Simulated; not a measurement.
## Electron–phonon scattering in MoP (P-6m2)

Wanted: the electron–phonon coupling λ, α²F(ω) and the phonon-limited resistivity of MoP (P-6m2), on meshes from cheap to dear.

Calculated with an electronic-structure code; DFT PBE, scalar-relativistic, plane waves, PAW; PAW set soft_1.

The experiments to compare with:

For MoP (single crystal grown by chemical vapor transport), “Extremely high conductivity observed in the triple point topological metal MoP” (2019, pmc:6554310) gives, by specific heat: Sommerfeld coefficient γ (electronic specific heat coefficient) 2.37 mJ/(mol K²).

### 1. The starting structure

Symmetry: P-6m2, No. 187, hexagonal system. The conventional cell has a = 3.223 Å, b = 3.223 Å, c = 3.191 Å, α = 90.00°, β = 90.00°, γ = 120.00°. Nearest to Mo lie 6 P at 2.45 Å. Nearest to P lie 6 Mo at 2.45 Å. Farther neighbours are not listed.

As a file:

```cif
data_structure
_symmetry_space_group_name_H-M 'P 1'
_symmetry_Int_Tables_number 1
_cell_length_a 3.2230
_cell_length_b 3.2230
_cell_length_c 3.1910
_cell_angle_alpha 90.000
_cell_angle_beta 90.000
_cell_angle_gamma 120.000
_cell_volume 28.71
loop_
_atom_site_label
_atom_site_type_symbol
_atom_site_fract_x
_atom_site_fract_y
_atom_site_fract_z
_atom_site_occupancy
Mo1 Mo 0.00000 0.00000 0.00000 1
P2 P 0.33333 0.66667 0.50000 1
```

### 2. Relaxation

Lattice constant and positions set the bands and the force constants, so the cell is relaxed first.

File input.yaml:

```yaml
crystal:
  lattice:
    - [3.223, 0.0, 0.0]
    - [-1.6115, 2.7911998764, 0.0]
    - [0.0, 0.0, 3.191]
  atoms:
    - { symbol: Mo, position: [0.0, 0.0, 0.0] }
    - { symbol: P, position: [0.3333333333, 0.6666666667, 0.5] }
kpoints:
  mp_grid: { grid: [12, 12, 10] }
hamiltonian:
  xc: pbe
  pseudopotentials: { kind: paw, paw: { folder: soft_1 } }
scf:
  occupations: { method: gaussian, width: 0.1 }
output:
  forces: true
  stress: true
  eigenvalues: true
relax:
  adjacent_minimum: "off"
  f_tol: 0.005
  max_steps: 80
  cell: { stress_tol: 0.05 }
```

Command:

```
$ dft run input.yaml --threads 16 --pin off --max-ram 92160MiB --backend cuda --events-out ev --progress --plain --runs-dir out --max-vram 78GiB
```

Numbers of over 12 decimals in the logs are rounded to 6 here.

The program printed:

```text
Engine: dft, aarch64-unknown-linux-gnu
Pseudopotentials: kind: paw
Pseudopotential: Mo, paw, valence charge 14, recommended cutoff 420 eV (normal), soft_1/Mo.paw
Pseudopotential: P, paw, valence charge 5, recommended cutoff 420 eV (normal), soft_1/P.paw
Functional definition: PBE
  parameter kappa = 0.804
  parameter beta = 0.066725
  exchange = pbe_x(kappa = kappa, mu = beta*pi^2/3)
  correlation = pbe_c(beta = beta)
[...]
Crystal: 2 atoms, lattice volume = 28.706 Å³
Basis set: ecut = 420 eV, 551 PW (Γ), exchange–correlation on 48×48×48 points (8 copies of the dense FFT grid, shifted against one another)
Bands: 14, of which v1, the nominal top of the filled ones, is band 10 counted from 1 (9 counted from 0)
Symmetry: 12 space group operations
Space group: P-6m2 (ITA 187), of the structure as read, at distance tolerance 3.1e-5 Å
k-points: 114 of 1440 (time reversal used)
Non-local potential: Mo, projectors of the file, l = 0: 3, l = 1: 2, l = 2: 2, l = 3: 1
Non-local potential: P, projectors of the file, l = 0: 2, l = 1: 2, l = 2: 1
PAW form: soft (Blöchl's): semilocal exchange-correlation on the pseudo side does not see the compensation charge
PAW one-centre angular grid: Mo, 590 points (default); XC on 64 Gauss nodes
PAW one-centre angular grid: P, 110 points (default); XC on 64 Gauss nodes
Initial density: superposition of atomic densities (chi_scale 0.1, normalization cell, long waves kept (reshape's long-wave potential 0.00 eV rms))
Initial wavefunctions: pseudopotential atomic-orbital guess
[...]
Functional: x = pbe(κ = 0.804, μ = 0.219515), c = pbe(β = 0.066725)
SCF iter   1: F=—  HF=-5714.058280 eV  |F-HF|=—  |Δ(HF+E_count)|=         —  Δρ=9.55e-2  dr2=3.81e0  ethr=3.10e-3  ⟨swp⟩=5.8  Hψ=9805  notcnv=0
preconditioner: auto → none  [metal: Δε(μ)=0.054 eV  Ē_g=9.260 eV  σ=0.100 eV  W_gap=0.30  n_scr=8 (ndim 8)  ℏωp=23.0 eV  f_vac=0.000  D(μ)=0.69/eV (n_scr^D=2)  sad-step TF]
SCF iter   2: F=—  HF=-5713.521882 eV  |F-HF|=—  |Δ(HF+E_count)|=   5.36e-1  Δρ=6.45e-2  dr2=1.78e0  ethr=3.10e-3  ⟨swp⟩=2.1  Hψ=3098  notcnv=0
[...]
SCF iter   7: F=-5713.097926 eV  HF=-5713.097926 eV  |F-HF|=8.84e-9  |Δ(HF+E_count)|=   7.62e-8  Δρ=6.18e-6  dr2=1.28e-8  ethr=5.26e-10  ⟨swp⟩=5.3  Hψ=8317  notcnv=0
SCF 1 converged in 7 iterations: F = -5713.097926 eV  dr2 = 1.28e-8
  greatest PAW one-centre occupation: 0.999 electrons in one spin orbital (limit 2), on the Mo atom at site 0 (counted from 0), in its partial waves of l = 0
relax step   1: F+E_penalty+E_count = -5713.09792553 eV  Δ(F+E_penalty+E_count) = +0.000e0 eV  max|allowed force component| = 0.000e0 eV/Å  Δτ_max = 0.0000 Å  P = +2.668 GPa  Ω = 28.706 Å³  (7 SCF iters, dr2 threshold 1.00e-7 eV, accepted)
[...]
Crystal: 2 atoms, lattice volume = 29.208 Å³
Basis set: ecut = 420 eV, 599 PW (Γ), exchange–correlation on 48×48×48 points (8 copies of the dense FFT grid, shifted against one another)
[...]
iter 1 solved again at ethr=3.54e-6 eV; its pass at ethr=3.10e-3 eV (dr2=6.73e-4 eV) is discarded
SCF iter   1: F=—  HF=-5713.099788 eV  |F-HF|=—  |Δ(HF+E_count)|=         —  Δρ=1.62e-3  dr2=7.44e-4  ethr=3.54e-6  ⟨swp⟩=2.0  Hψ=11426  notcnv=0
preconditioner: auto → none  [metal: Δε(μ)=0.050 eV  Ē_g=8.703 eV  σ=0.100 eV  W_gap=0.27  n_scr=8 (ndim 8)  ℏωp=22.8 eV  f_vac=0.000  D(μ)=0.94/eV (n_scr^D=8)]
SCF iter   2: F=—  HF=-5713.099645 eV  |F-HF|=—  |Δ(HF+E_count)|=   1.43e-4  Δρ=7.01e-4  dr2=1.03e-4  ethr=3.54e-6  ⟨swp⟩=2.2  Hψ=2235  notcnv=0
[...]
SCF iter   6: F=-5713.099648 eV  HF=-5713.099648 eV  |F-HF|=5.09e-11  |Δ(HF+E_count)|=  4.73e-10  Δρ=4.93e-7  dr2=6.59e-11  ethr=3.82e-12  ⟨swp⟩=1.2  Hψ=5758  notcnv=0
SCF 2 converged in 6 iterations: F = -5713.099648 eV  dr2 = 6.59e-11
relax step   2: F+E_penalty+E_count = -5713.09964831 eV  Δ(F+E_penalty+E_count) = -1.723e-3 eV  max|allowed force component| = 1.850e-17 eV/Å  Δτ_max = 0.0000 Å  P = -0.755 GPa  Ω = 29.208 Å³  energy of the carried Pulay correction = -8.679e-5 eV  (6 SCF iters, dr2 threshold 2.00e-7 eV, accepted)
[...]
Crystal: 2 atoms, lattice volume = 29.067 Å³
[...]
iter 1 solved again at ethr=8.02e-7 eV; its pass at ethr=3.10e-3 eV (dr2=1.52e-4 eV) is discarded
[...]
SCF iter   6: F=-5713.100984 eV  HF=-5713.100984 eV  |F-HF|=1.82e-12  |Δ(HF+E_count)|=  1.09e-11  Δρ=1.86e-7  dr2=4.22e-12  ethr=1.00e-12  ⟨swp⟩=1.1  Hψ=5817  notcnv=0
SCF 3 converged in 6 iterations: F = -5713.100984 eV  dr2 = 4.22e-12
relax step   3: F+E_penalty+E_count = -5713.10098375 eV  Δ(F+E_penalty+E_count) = -1.335e-3 eV  max|allowed force component| = 9.252e-18 eV/Å  Δτ_max = 0.0000 Å  P = +0.007 GPa  Ω = 29.067 Å³  energy of the carried Pulay correction = -6.477e-5 eV  (6 SCF iters, dr2 threshold 2.00e-7 eV, accepted)
[...]
relax step   4: F+E_penalty+E_count = -5713.10098550 eV  Δ(F+E_penalty+E_count) = -1.752e-6 eV  max|allowed force component| = 9.252e-18 eV/Å  Δτ_max = 0.0000 Å  P = +0.004 GPa  Ω = 29.066 Å³  energy of the carried Pulay correction = -6.472e-5 eV  (7 SCF iters, dr2 threshold 1.09e-8 eV, accepted)
[...]
iter 1 solved again at ethr=1.75e-8 eV; its pass at ethr=3.10e-3 eV (dr2=3.33e-6 eV) is discarded
SCF iter   1: F=—  HF=-5713.101049 eV  |F-HF|=—  |Δ(HF+E_count)|=         —  Δρ=5.99e-5  dr2=3.67e-8  ethr=1.75e-8  ⟨swp⟩=3.1  Hψ=14094  notcnv=0
SCF iter   2: F=—  HF=-5713.101051 eV  |F-HF|=—  |Δ(HF+E_count)|=   1.62e-6  Δρ=2.97e-5  dr2=8.20e-9  ethr=1.93e-10  ⟨swp⟩=2.6  Hψ=2612  notcnv=0
SCF iter   3: F=—  HF=-5713.101051 eV  |F-HF|=—  |Δ(HF+E_count)|=   7.06e-7  Δρ=1.48e-6  dr2=7.31e-11  ethr=4.32e-11  ⟨swp⟩=2.0  Hψ=2661  notcnv=0
iter 4 did not close the SCF: its close was put off for the readings that it lacked (scf_convergence_deferred on its scf_iter line)
[...]
iter 7 did not close the SCF: its close was put off for the readings that it lacked (scf_convergence_deferred on its scf_iter line)
SCF iter   7: F=-5713.101051 eV  HF=-5713.101051 eV  |F-HF|=9.09e-13  |Δ(HF+E_count)|=  1.82e-12  Δρ=8.68e-10  dr2=1.21e-16  ethr=1.00e-12  ⟨swp⟩=1.0  Hψ=1596  notcnv=0
SCF iter   8: F=-5713.101051 eV  HF=-5713.101051 eV  |F-HF|=1.82e-12  |Δ(HF+E_count)|=  1.82e-12  Δρ=2.10e-10  dr2=3.51e-18  ethr=1.00e-12  ⟨swp⟩=1.9  Hψ=4176  notcnv=0
SCF 5 converged in 8 iterations: F = -5713.101051 eV  dr2 = 3.51e-18
relax step   5: F+E_penalty+E_count = -5713.10105136 eV  Δ(F+E_penalty+E_count) = -6.586e-5 eV  max|allowed force component| = 9.252e-18 eV/Å  Δτ_max = 0.0000 Å  P = +0.003 GPa  Ω = 29.066 Å³  stress off target by 4.83e-3 GPa  SCF on the basis re-selected at this cell (its energy is not comparable with the rows above)  (8 SCF iters)
basis re-selected at this cell: Δ(F+E_penalty+E_count) = -6.586e-5 eV, ΔP = -0.001 GPa vs the last step (what re-selecting the basis moved, of the pressure what is left beyond the Pulay correction that the steps carried, after the strain that the cell walked since its last selection, with what the two solves' SCF thresholds leave and, on support functions, any second-order correction that the steps lacked; it is no m [...]
SCF converged after 8 iterations
Free energy (F): -5713.101051 eV
Harris-Foulkes:  -5713.101051 eV  (|F-HF|=1.82e-12)
Internal energy: -5713.096534 eV  (E = F + TS)
E sigma→0 (E₀):  -5713.098793 eV
Entropy (-TS):   -0.004517 eV (-2.259 meV/atom)
Fermi energy:    16.983136 eV
--- Per-component energies (eV) ---
  E_band       = -67.477733
  E_kinetic    = 495.373093
  E_local      = -1017.814114  (includes V_loc(G=0)·N_el)
  E_nonlocal   = 180.776269
  E_hartree    = 362.555546
  E_xc         = -251.003703
  E_vxc        = -283.338397  (∫ρ·V_xc dr)
  E_paw        = -3770.275579  (= ΣΔE_a)
  E_vpaw       = -167.585727  (= ΣTr[D̂ρ^β])
  E_aug_tail   = 0.000050  (compensation charges beyond the density's cutoff)
  E_ewald      = -1712.708097
  E_smearing   = -0.004517  (= −TS)
  E_closure    = 0.000000  (closes the sum)
  Σ components = -5713.101051   (vs F -5713.101051, Δ=0.00e0)
--- Forces (eV/Å), atoms counted from 1 ---
  atom   1  Mo     0.00000000     0.00000000     0.00000000
  atom   2  P      0.00000000     0.00000000     0.00000000
  max |Σ_I F_I| component: 1.85e-17 eV/Å
--- Stress (GPa, compression-positive) ---
        0.002394      -0.000000       0.000000
       -0.000000       0.002394       0.000000
        0.000000       0.000000       0.004832
  P = ⅓ Tr σ = 0.0032 GPa (0.032 kbar)
--- Band table (eV; the first three rows and the last of 114) ---
  k-point 0: bands = [... 6 lower, 13.6924, 13.6924, 16.3124, 17.2513, 17.2513, 21.0503, 21.0503, 22.4535]
  k-point 1: bands = [... 6 lower, 13.7678, 13.7678, 16.2449, 16.8592, 16.8592, 21.3390, 21.3390, 22.5941]
  k-point 2: bands = [... 6 lower, 13.9709, 13.9709, 16.1174, 16.1174, 16.4201, 21.4282, 21.4282, 22.9647]
  k-point 113: bands = [... 6 lower, 11.3155, 13.7651, 15.7014, 18.5077, 20.1830, 21.1068, 21.2239, 21.8642]
--- Relaxed structure (4 steps of the walk, 4 accepted, 1 SCFs on fresh bases) ---
  F+E_penalty+E_count = -5713.10105136 eV   max|allowed force component| = 9.252e-18 eV/Å   (the final SCF, on the basis selected at the relaxed cell)
  cell:  # Å, volume = 29.0656 Å³
    - [3.241449, 0.0, 0.0]
    - [-1.620724, 2.807177, 0.0]
    - [0.0, 0.0, 3.194258]
  atoms:
    - { symbol: Mo, position: [0, -3.7007434155248937e-17, 0.0] }
    - { symbol: P, position: [0.333333, 0.666667, 0.500000] }
```

The job ended after 3 s (1 × NVIDIA GB200 with 16 threads of Arm Neoverse V2, shared host; peak memory 1 GiB; 9.9 s of CPU time).

The steps of the relaxation:

```csv
step,energy less that of the first step (eV),largest force component (eV/Å),pressure (GPa),volume (Å³)
1,0.0000,0.0000,2.67,28.71
2,-0.0017,0.0000,-0.76,29.21
3,-0.0031,0.0000,0.01,29.07
4,-0.0031,0.0000,0.00,29.07
5*,-0.0031,0.0000,0.00,29.07
```

Relaxation steps marked * repeat the geometry before them on a plane-wave basis chosen anew for their cell, so energy and pressure can jump there.

Forces are held to the 12 operations that the run works with; a distortion that breaks them can't arise in this run.

```csv
"conventional cell, symmetrised",before,after,change
a (Å),3.223,3.241,+0.6 %
b (Å),3.223,3.241,+0.6 %
c (Å),3.191,3.194,+0.1 %
volume (Å³/atom),14.35,14.53,+1.3 %
```

Final coordinates:

```xyz
2
Lattice="3.2414 0.0000 0.0000 -1.6207 2.8072 0.0000 0.0000 0.0000 3.1943" Properties=species:S:1:pos:R:3 pbc="T T T"
Mo    0.0000    0.0000    0.0000
P     0.0000    1.8715    1.5971
```

Numbers from this step:

```yaml
pressure: 0.003206 GPa
volume_per_atom: 14.53 Å³/atom
metallic_on_mesh: yes
gap_on_the_k_mesh: 0 eV
```

The largest force is now zero by symmetry and the largest stress component 0.0048 GPa.

### 3. Tight relaxation

No force is left; the cell is relaxed once more with another smearing and tight thresholds.

input.yaml, the sections that differ from step 2:

```yaml
crystal:
  lattice:
    - [3.241448501, 0.0, 0.0]
    - [-1.6207242505, 2.8071767469, 0.0]
    - [0.0, 0.0, 3.1942583938]
  atoms:
    - { symbol: Mo, position: [0.0, 0.0, 0.0] }
    - { symbol: P, position: [0.3333333333, 0.6666666667, 0.5] }
scf:
  occupations: { method: methfessel_paxton, width: 0.2 }
relax:
  adjacent_minimum: "off"
  f_tol: 0.001
  max_steps: 60
  cell: { stress_tol: 0.01 }
# kpoints, hamiltonian, output: as in step 2
```

The program printed:

```text
[the first part of the log is left out]
  E_hartree    = 362.531248
  E_xc         = -251.006438
  E_vxc        = -283.342105  (∫ρ·V_xc dr)
  E_paw        = -3770.275881  (= ΣΔE_a)
  E_vpaw       = -167.586399  (= ΣTr[D̂ρ^β])
  E_aug_tail   = 0.000050  (compensation charges beyond the density's cutoff)
  E_ewald      = -1712.776771
  E_smearing   = -0.000284  (= −TS)
  E_closure    = 0.000000  (closes the sum)
  Σ components = -5713.098817   (vs F -5713.098817, Δ=0.00e0)
[...]
--- Stress (GPa, compression-positive) ---
        0.009711       0.000000       0.000000
        0.000000       0.009711       0.000000
        0.000000       0.000000      -0.002118
  P = ⅓ Tr σ = 0.0058 GPa (0.058 kbar)
--- Band table (eV; the first three rows and the last of 114) ---
[...]
--- Relaxed structure (2 steps of the walk, 2 accepted, 1 SCFs on fresh bases) ---
[...]
cell:  # Å, volume = 29.0622 Å³
    - [3.241241, 0.0, 0.0]
    - [-1.620620, 2.806997, 0.0]
    - [0.0, 0.0, 3.194301]
  atoms:
    - { symbol: Mo, position: [0, -3.700743415524895e-17, 0.0] }
    - { symbol: P, position: [0.333333, 0.666667, 0.500000] }
```

Wall time 2.3 s (1 × NVIDIA GB200 with 16 threads); peak memory 1.1 GiB.

Little changed from the start: no atom moved by 0.005 Å and no cell edge by 0.1 %.

Numbers from this step:

```yaml
pressure: 0.005768 GPa
```

The largest force is now zero by symmetry and the largest stress component 0.0097 GPa, small enough for phonons.

(Continued in part 2 of 3.)

[Logs are printed without paths, hosts, clocks, repeated set-up lines and the standing remarks that a program may print on its own settings, such as how far it seeks lower states.]

[Hosts, paths, dates, database ids (printed as entryN), source tags and the programs' standing remarks are cut or masked in the printed files.]
